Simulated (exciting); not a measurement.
**Core excitons at the O K edge of ZrPbO3**

Aim: the O K absorption edge of ZrPbO3 with the electron–hole interaction treated explicitly, and what each term of the kernel does.

Program: exciting sodium. Level of theory: X-ray absorption, core-level Bethe-Salpeter equation, exchange and statically screened direct term, Tamm-Dancoff, all-electron LAPW+lo LDA. Results are calculated unless marked as measured.

### Step 1. The starting structure

It takes space group Pm-3m (No. 221, cubic). The conventional cell has a = 4.209 Å, b = 4.209 Å, c = 4.209 Å, α = 90.00°, β = 90.00°, γ = 90.00°. Nearest to Pb lie 12 O at 2.98 Å. Zr has 6 O at 2.10 Å nearest. Nearest to O lie 2 Zr at 2.10 Å. Farther neighbours and most contacts between anions are not listed.

Coordinates:

```cif
data_structure
_symmetry_space_group_name_H-M 'Pm-3m'
_symmetry_Int_Tables_number 221
_cell_length_a 4.2089
_cell_length_b 4.2089
_cell_length_c 4.2089
_cell_angle_alpha 90.000
_cell_angle_beta 90.000
_cell_angle_gamma 90.000
_cell_volume 74.56
loop_
_atom_site_label
_atom_site_type_symbol
_atom_site_symmetry_multiplicity
_atom_site_Wyckoff_symbol
_atom_site_fract_x
_atom_site_fract_y
_atom_site_fract_z
_atom_site_occupancy
Pb1 Pb 1 b 0.50000 0.50000 0.50000 1
Zr1 Zr 1 a 0.00000 0.00000 0.00000 1
O1 O 3 d 0.00000 0.50000 0.00000 1
```

Differences between curves are given as r.m.s. difference over r.m.s. height.

### Step 2. Ground state

The species files are the program's own, with muffin-tin radii set in the input.

Contents of input.xml:

```
<input>
  <title>ZrPbO3</title>
  <structure speciespath="." autormt="false" epslat="1.0e-5">
    <crystal>
      <basevect>7.9537306454 0.0000000000 0.0000000000</basevect>
      <basevect>0.0000000000 7.9537306454 0.0000000000</basevect>
      <basevect>0.0000000000 0.0000000000 7.9537306454</basevect>
    </crystal>
    <species speciesfile="Pb.xml" rmt="2.300">
      <atom coord="0.5000000000 0.5000000000 0.5000000000"/>
    </species>
    <species speciesfile="Zr.xml" rmt="2.236">
      <atom coord="0.0000000000 0.0000000000 0.0000000000"/>
    </species>
    <species speciesfile="O.xml" rmt="1.621">
      <atom coord="0.0000000000 0.5000000000 0.0000000000"/>
      <atom coord="0.0000000000 0.0000000000 0.5000000000"/>
      <atom coord="0.5000000000 0.0000000000 0.0000000000"/>
    </species>
  </structure>
  <groundstate do="fromscratch" xctype="LDA_PW" ngridk="4 4 4" rgkmax="7" gmaxvr="14" nempty="8" swidth="0.001" maxscl="100" epsengy="1e-5"/>
</input>
```

On the command line:

```
OMP_NUM_THREADS=1 mpirun -n 2 exciting
```

Numbers of over 12 decimals in the logs are rounded to 6 here.

Log:

```text
EXCITING SODIUM started
********************************************************************************
* Ground-state run starting from atomic densities                              *
********************************************************************************
+ Starting initialization                                                      +
[... lattice and species ...]
 Spin treatment                             :    spin-unpolarised
 Number of Bravais lattice symmetries       :      48
[...]
+ Self-consistent loop stopped                                                 +
 STATE.OUT is written
********************************************************************************
* Groundstate module stopped                                                   *
********************************************************************************
 Total time spent (seconds)                 :        74.70
- CAUTION! Warnings have been written in file WARNING.OUT !                    -
| EXCITING SODIUM stopped                                                      =
[key lines of the parts left out:]
Total energy                               :    -24737.38166410
Fermi energy                               :         0.23667075
```

Wall time 76 s (2 MPI ranks of Arm Neoverse V2, shared host).

The warnings file holds hints only, no warning.

The mesh shows a gap of 2.16 eV. Core levels (Dirac, from the valence top):

| atom | level | energy (eV) |
| --- | --- | --- |
| O | 1s1/2 | -500.0 |

### Step 3. A richer basis for the empty states

Each species file gets more local orbitals, built from u and its energy derivative at 0.15 Ha and u at 0.9 Ha.

input.xml is that of step 2.

Contents of SPECIES.xml, added lines:

```
<lo l="L">  <!-- L = 0, 1, 2, and 3 from Cs on -->
  <wf matchingOrder="0" trialEnergy="0.1500" searchE="false"/>
  <wf matchingOrder="1" trialEnergy="0.1500" searchE="false"/>
  <wf matchingOrder="0" trialEnergy="0.9000" searchE="false"/>
</lo>
```

On the command line:

```
OMP_NUM_THREADS=1 mpirun -n 2 exciting
```

Log:

```text
EXCITING SODIUM started
********************************************************************************
* Ground-state run starting from atomic densities                              *
********************************************************************************
+ Starting initialization                                                      +
[... lattice and species ...]
 Spin treatment                             :    spin-unpolarised
 Number of Bravais lattice symmetries       :      48
[...]
+ Self-consistent loop stopped                                                 +
 STATE.OUT is written
********************************************************************************
* Groundstate module stopped                                                   *
********************************************************************************
 Total time spent (seconds)                 :        82.79
- CAUTION! Warnings have been written in file WARNING.OUT !                    -
| EXCITING SODIUM stopped                                                      =
[key lines of the parts left out:]
Total energy                               :    -24737.38289791
Fermi energy                               :         0.23688655
```

Wall time 84 s (2 MPI ranks).

Against the first ground state the total energy moves by -7 meV an atom and the gap by 0.00 eV.

### Step 4. Screening, kernels and BSE for O atom 3

The absorber has 2 Zr at 2.10 Å (linear, site symmetry 4/mmm).

Changes to input.xml since step 3:

```diff
@@ -20,3 +20,20 @@
   </structure>
-  <groundstate do="fromscratch" xctype="LDA_PW" ngridk="4 4 4" rgkmax="7" gmaxvr="14" nempty="8" swidth="0.001" maxscl="100" epsengy="1e-5"/>
+  <groundstate do="skip" xctype="LDA_PW" ngridk="4 4 4" rgkmax="7" gmaxvr="14" nempty="8" swidth="0.001" maxscl="100" epsengy="1e-5"/>
+  <xs xstype="BSE" ngridk="4 4 4" ngridq="4 4 4" vkloff="0.097 0.273 0.493" rgkmax="7" nempty="36" gqmax="3" lmaxapwwf="5" lmaxemat="2" broad="0.01654" tevout="true">
+    <energywindow intv="18.010 19.627" points="439"/>
+    <screening screentype="full" nempty="58"/>
+    <BSE xas="true" xasspecies="3" xasatom="1" xasedge="K" bsetype="singlet" nstlxas="1 32"/>
+    <qpointset>
+      <qpoint>0 0 0</qpoint>
+    </qpointset>
+    <plan>
+      <doonly task="xsgeneigvec"/>
+      <doonly task="writepmatxs"/>
+      <doonly task="scrgeneigvec"/>
+      <doonly task="scrwritepmat"/>
+      <doonly task="screen"/>
+      <doonly task="scrcoulint"/>
+      <doonly task="exccoulint"/>
+    </plan>
+  </xs>
 </input>
```

Contents of input.xml for the last start (plan only):

```
  <plan>
    <doonly task="bse"/>
  </plan>
```

On the command line:

```
OMP_NUM_THREADS=1 mpirun -n 2 exciting
OMP_NUM_THREADS=2 exciting
```

Log:

```text
| EXCITING SODIUM started for task xsgeneigvec ( 301)                          =
One-shot GS runs for BSE calculations
One-shot GS runs for k+qmt/2 grids
Info(xsgeneigvec): Generating eigenvectors for Q-point      1
Info(xsgeneigvec): Generation of eigenvectors finished
| EXCITING SODIUM started for task writepmatxs ( 320)                          =
Info(writepmatxs): Momentum matrix elements finished
| EXCITING SODIUM started for task scrgeneigvec ( 401)                         =
One-shot GS runs for BSE calculations
One-shot GS runs for k+qmt/2 grids
[...]
Info(setup_bse_block): Setting up RR part of hamiltonian
Info(setup_bse_block): Singlet spin state
Info(bse): Diagonalizing RR Hamiltonian (TDA)
Info(bse): Invoking Lapack routine ZHEEVR
      4096 eigen solutions found in the interval:
         i1=       1 i2=    4096
Info(bse): Writing excition energies and oscillator strengths to text file.
Info(makespectrum_dist): Making spectrum using formula for coupling with time reversed AR basis.
Info(makespectrum_dist): Using formalism for vanishing momentum transfer.
Info(writederived): Writing quantities derived from the macroscopic dielectric function.
Info(bselauncher): Spectrum finished for iqmt=  1
Info(bselauncher): All done for BSE type singlet
```

Run time: 33 min. Hardware: 2 MPI ranks.

Wall time by task: xsgeneigvec 29 s, writepmatxs 11 s, scrgeneigvec 27 s, scrwritepmat 6.8 s, screen 4.6 min, scrcoulint 12 min, exccoulint 15 min, bse 46 s.

The O K spectrum of O atom 3 (energy from the Kohn–Sham onset, core level to the lowest empty state found on the meshes used, 502.07 eV; the ground-state mesh sets it, and the shifted mesh has its lowest transition 0.41 eV above it; Im ε scaled to the maximum of the singlet run; cut below the end of the band set):

| E (eV) | Im ε |
| --- | --- |
| -3.5 | 0.02 |
| -3.0 | 0.03 |
| -2.5 | 0.03 |
| -2.0 | 0.04 |
| -1.5 | 0.06 |
| -1.0 | 0.10 |
| -0.5 | 0.18 |
| 0.0 | 0.43 |
| 0.5 | 0.86 |
| 1.0 | 1.00 |
| 1.5 | 0.72 |
| 2.0 | 0.46 |
| 2.5 | 0.33 |
| 3.0 | 0.25 |
| 3.5 | 0.18 |
| 4.0 | 0.14 |
| 4.5 | 0.16 |
| 5.0 | 0.26 |
| 5.5 | 0.33 |
| 6.0 | 0.28 |
| 6.5 | 0.30 |
| 7.0 | 0.31 |
| 7.5 | 0.33 |
| 8.0 | 0.38 |
| 8.5 | 0.40 |
| 9.0 | 0.38 |
| 9.5 | 0.36 |
| 10.0 | 0.34 |
| 10.5 | 0.31 |
| 11.0 | 0.26 |
| 11.5 | 0.21 |
| 12.0 | 0.16 |
| 12.5 | 0.16 |
| 13.0 | 0.16 |
| 13.5 | 0.17 |
| 14.0 | 0.18 |
| 14.5 | 0.24 |
| 15.0 | 0.31 |
| 15.5 | 0.27 |
| 16.0 | 0.23 |
| 16.5 | 0.20 |
| 17.0 | 0.17 |
| 17.5 | 0.15 |
| 18.0 | 0.13 |
| 18.5 | 0.10 |
| 19.0 | 0.09 |
| 19.5 | 0.07 |
| 20.0 | 0.06 |
| 20.5 | 0.06 |
| 21.0 | 0.07 |

Maxima (height): 0.9 eV (1.00), 5.3 eV (0.34), 8.5 eV (0.40) and 15.1 eV (0.31).

The Hamiltonian has 4096 rows. The lowest groups of eigenvalues and the brightest ones, on the scale above (the program counts from the shifted mesh's onset, 0.41 eV higher). Core spinors bring spin-forbidden partners, so dark means forbidden by spin or by symmetry, and the shifted mesh splits states that symmetry would keep together:

| energy (eV) | states within 10 meV | relative strength |
| --- | --- | --- |
| 0.014 | 2 | 0.0042 |
| 0.097 | 2 | 0.32 |
| 0.125 | 2 | 0.026 |
| 0.200 | 2 | 0.0052 |
| 0.223 | 2 | 0.0021 |
| 0.326 | 2 | 0.20 |
| 0.470 | 3 | 0.98 |
| 0.622 | 4 | 0.34 |
| 1.024 | 1 | 0.69 |
| 1.216 | 3 | 1.00 |
| 5.253 | 3 | 0.63 |
| 5.473 | 1 | 0.51 |
| 6.263 | 2 | 0.41 |

### Step 5. Independent particles

Changes to input.xml since step 4:

```diff
@@ -24,3 +24,3 @@
     <screening screentype="full" nempty="58"/>
-    <BSE xas="true" xasspecies="3" xasatom="1" xasedge="K" bsetype="singlet" nstlxas="1 32"/>
+    <BSE xas="true" xasspecies="3" xasatom="1" xasedge="K" bsetype="IP" nstlxas="1 32"/>
     <qpointset>
@@ -29,9 +29,3 @@
     <plan>
-      <doonly task="xsgeneigvec"/>
-      <doonly task="writepmatxs"/>
-      <doonly task="scrgeneigvec"/>
-      <doonly task="scrwritepmat"/>
-      <doonly task="screen"/>
-      <doonly task="scrcoulint"/>
-      <doonly task="exccoulint"/>
+      <doonly task="bse"/>
     </plan>
```

On the command line:

```
OMP_NUM_THREADS=2 exciting
```

Log:

```text
| EXCITING SODIUM started for task bse ( 445)                                  =
Info(bselauncher): Init time:    1.639584
Info(bselauncher): Setting up and diagonalizing BSE Hamiltonian.
Info(bselauncher): Using momentum transfer vectors from list :   1 to  1
Info(bselauncher): Distributing qmt-points over   1 processes.
Info(bselauncher): BSE type: IP
Info(bselauncher): Momentum transfer list index: iqmt=  1
Info(bselauncher): Momentum transfer: vqmtl=   0.000   0.000   0.000
Info(bse): Inspecting occupations...
Info(setranges_modxs): Number of non-reduced k-points:       64
[...]
highest unoccupied state:  54
  Opening gap with a scissor of:      0.000/H      0.000/eV
Info(select_transitions): Number of participating transitions:    4096
Info(bse): Selecting transitions...
Info(bse):bsegap (eV):   502.484088
Info(bse): IP requested, nothing much to do
Info(bse): Writing excition energies and oscillator strengths to text file.
Info(makespectrum_dist): Making spectrum using formula for coupling with time reversed AR basis.
Info(makespectrum_dist): Using formalism for vanishing momentum transfer.
Info(writederived): Writing quantities derived from the macroscopic dielectric function.
Info(bselauncher): Spectrum finished for iqmt=  1
Info(bselauncher): All done for BSE type IP
```

Wall time 3 s (2 threads).

Maxima (height): 2.7 eV (0.63), 11.2 eV (0.45) and 16.7 eV (0.38). The spectrum differs from the singlet run by 71 % r.m.s. Moving the earlier curve by +1.8 eV leaves 28 %. The highest maximum lies at 2.7 eV (0.63), against 0.9 eV (1.00).

### Step 6. Exchange alone

Changes to input.xml since step 5:

```diff
@@ -24,3 +24,3 @@
     <screening screentype="full" nempty="58"/>
-    <BSE xas="true" xasspecies="3" xasatom="1" xasedge="K" bsetype="IP" nstlxas="1 32"/>
+    <BSE xas="true" xasspecies="3" xasatom="1" xasedge="K" bsetype="RPA" nstlxas="1 32"/>
     <qpointset>
```

On the command line:

```
OMP_NUM_THREADS=2 exciting
```

Log:

```text
| EXCITING SODIUM started for task bse ( 445)                                  =
Info(bselauncher): Init time:    1.642222
Info(bselauncher): Setting up and diagonalizing BSE Hamiltonian.
Info(bselauncher): Using momentum transfer vectors from list :   1 to  1
Info(bselauncher): Distributing qmt-points over   1 processes.
Info(bselauncher): BSE type: RPA
Info(bselauncher): Momentum transfer list index: iqmt=  1
Info(bselauncher): Momentum transfer: vqmtl=   0.000   0.000   0.000
Info(bse): Inspecting occupations...
Info(setranges_modxs): Number of non-reduced k-points:       64
[...]
Info(setup_bse_block): Setting up RR part of hamiltonian
Info(setup_bse_block): Using RPA approximation
Info(bse): Diagonalizing RR Hamiltonian (TDA)
Info(bse): Invoking Lapack routine ZHEEVR
      4096 eigen solutions found in the interval:
         i1=       1 i2=    4096
Info(bse): Writing excition energies and oscillator strengths to text file.
Info(makespectrum_dist): Making spectrum using formula for coupling with time reversed AR basis.
Info(makespectrum_dist): Using formalism for vanishing momentum transfer.
Info(writederived): Writing quantities derived from the macroscopic dielectric function.
Info(bselauncher): Spectrum finished for iqmt=  1
Info(bselauncher): All done for BSE type RPA
```

Elapsed: 48 s, on 2 threads.

Maxima (height): 2.8 eV (0.62), 11.3 eV (0.46) and 16.7 eV (0.38). Against the independent-particle run the r.m.s. difference is 4 %.

### Step 7. Broadening

Changed against the first singlet run: half width (eV) from 0.45 to 0.11.

Changes to input.xml since step 6:

```diff
@@ -21,6 +21,6 @@
   <groundstate do="skip" xctype="LDA_PW" ngridk="4 4 4" rgkmax="7" gmaxvr="14" nempty="8" swidth="0.001" maxscl="100" epsengy="1e-5"/>
-  <xs xstype="BSE" ngridk="4 4 4" ngridq="4 4 4" vkloff="0.097 0.273 0.493" rgkmax="7" nempty="36" gqmax="3" lmaxapwwf="5" lmaxemat="2" broad="0.01654" tevout="true">
-    <energywindow intv="18.010 19.627" points="439"/>
+  <xs xstype="BSE" ngridk="4 4 4" ngridq="4 4 4" vkloff="0.097 0.273 0.493" rgkmax="7" nempty="36" gqmax="3" lmaxapwwf="5" lmaxemat="2" broad="0.00404" tevout="true">
+    <energywindow intv="18.010 19.627" points="1199"/>
     <screening screentype="full" nempty="58"/>
-    <BSE xas="true" xasspecies="3" xasatom="1" xasedge="K" bsetype="RPA" nstlxas="1 32"/>
+    <BSE xas="true" xasspecies="3" xasatom="1" xasedge="K" bsetype="singlet" nstlxas="1 32"/>
     <qpointset>
```

On the command line:

```
OMP_NUM_THREADS=2 exciting
```

Log:

```text
| EXCITING SODIUM started for task bse ( 445)                                  =
Info(bselauncher): Init time:    1.648737
Info(bselauncher): Setting up and diagonalizing BSE Hamiltonian.
Info(bselauncher): Using momentum transfer vectors from list :   1 to  1
Info(bselauncher): Distributing qmt-points over   1 processes.
Info(bselauncher): BSE type: singlet
Info(bselauncher): Momentum transfer list index: iqmt=  1
Info(bselauncher): Momentum transfer: vqmtl=   0.000   0.000   0.000
Info(bse): Inspecting occupations...
[...]
Info(setup_bse_block): Setting up RR part of hamiltonian
Info(setup_bse_block): Singlet spin state
Info(bse): Diagonalizing RR Hamiltonian (TDA)
Info(bse): Invoking Lapack routine ZHEEVR
      4096 eigen solutions found in the interval:
         i1=       1 i2=    4096
Info(bse): Writing excition energies and oscillator strengths to text file.
Info(makespectrum_dist): Making spectrum using formula for coupling with time reversed AR basis.
Info(makespectrum_dist): Using formalism for vanishing momentum transfer.
Info(writederived): Writing quantities derived from the macroscopic dielectric function.
Info(bselauncher): Spectrum finished for iqmt=  1
Info(bselauncher): All done for BSE type singlet
```

Run time: 48 s. Hardware: 2 threads.

The spectrum differs from the singlet run by 37 % r.m.s. The highest maximum lies at 1.0 eV (1.69), against 0.9 eV (1.00). Only the width of each line changes; the area stays. A table step wider than the lines misses their tops.

| E (eV) | first run | this run |
| --- | --- | --- |
| -3.0 | 0.03 | 0.01 |
| -2.0 | 0.04 | 0.01 |
| -1.0 | 0.10 | 0.03 |
| 0.0 | 0.43 | 0.29 |
| 1.0 | 1.00 | 1.63 |
| 2.0 | 0.46 | 0.45 |
| 3.0 | 0.25 | 0.24 |
| 4.0 | 0.14 | 0.07 |
| 5.0 | 0.26 | 0.22 |
| 6.0 | 0.28 | 0.18 |
| 7.0 | 0.31 | 0.22 |
| 8.0 | 0.38 | 0.51 |
| 9.0 | 0.38 | 0.37 |
| 10.0 | 0.34 | 0.37 |
| 11.0 | 0.26 | 0.27 |
| 12.0 | 0.16 | 0.09 |
| 13.0 | 0.16 | 0.13 |
| 14.0 | 0.18 | 0.13 |
| 15.0 | 0.31 | 0.48 |
| 16.0 | 0.23 | 0.26 |
| 17.0 | 0.17 | 0.14 |
| 18.0 | 0.13 | 0.14 |
| 19.0 | 0.09 | 0.07 |
| 20.0 | 0.06 | 0.05 |
| 21.0 | 0.07 | 0.07 |

[end of part 1 of 2]

[Banner, clock and machine lines of the logs are left out without a mark of their own.]

[Logs are printed without paths, hosts, clocks, repeated set-up lines and the standing remarks that a program may print on its own settings, such as how far it seeks lower states.]

[Hosts, paths, dates, database ids (printed as entryN), source tags and the programs' standing remarks are cut or masked in the printed files.]
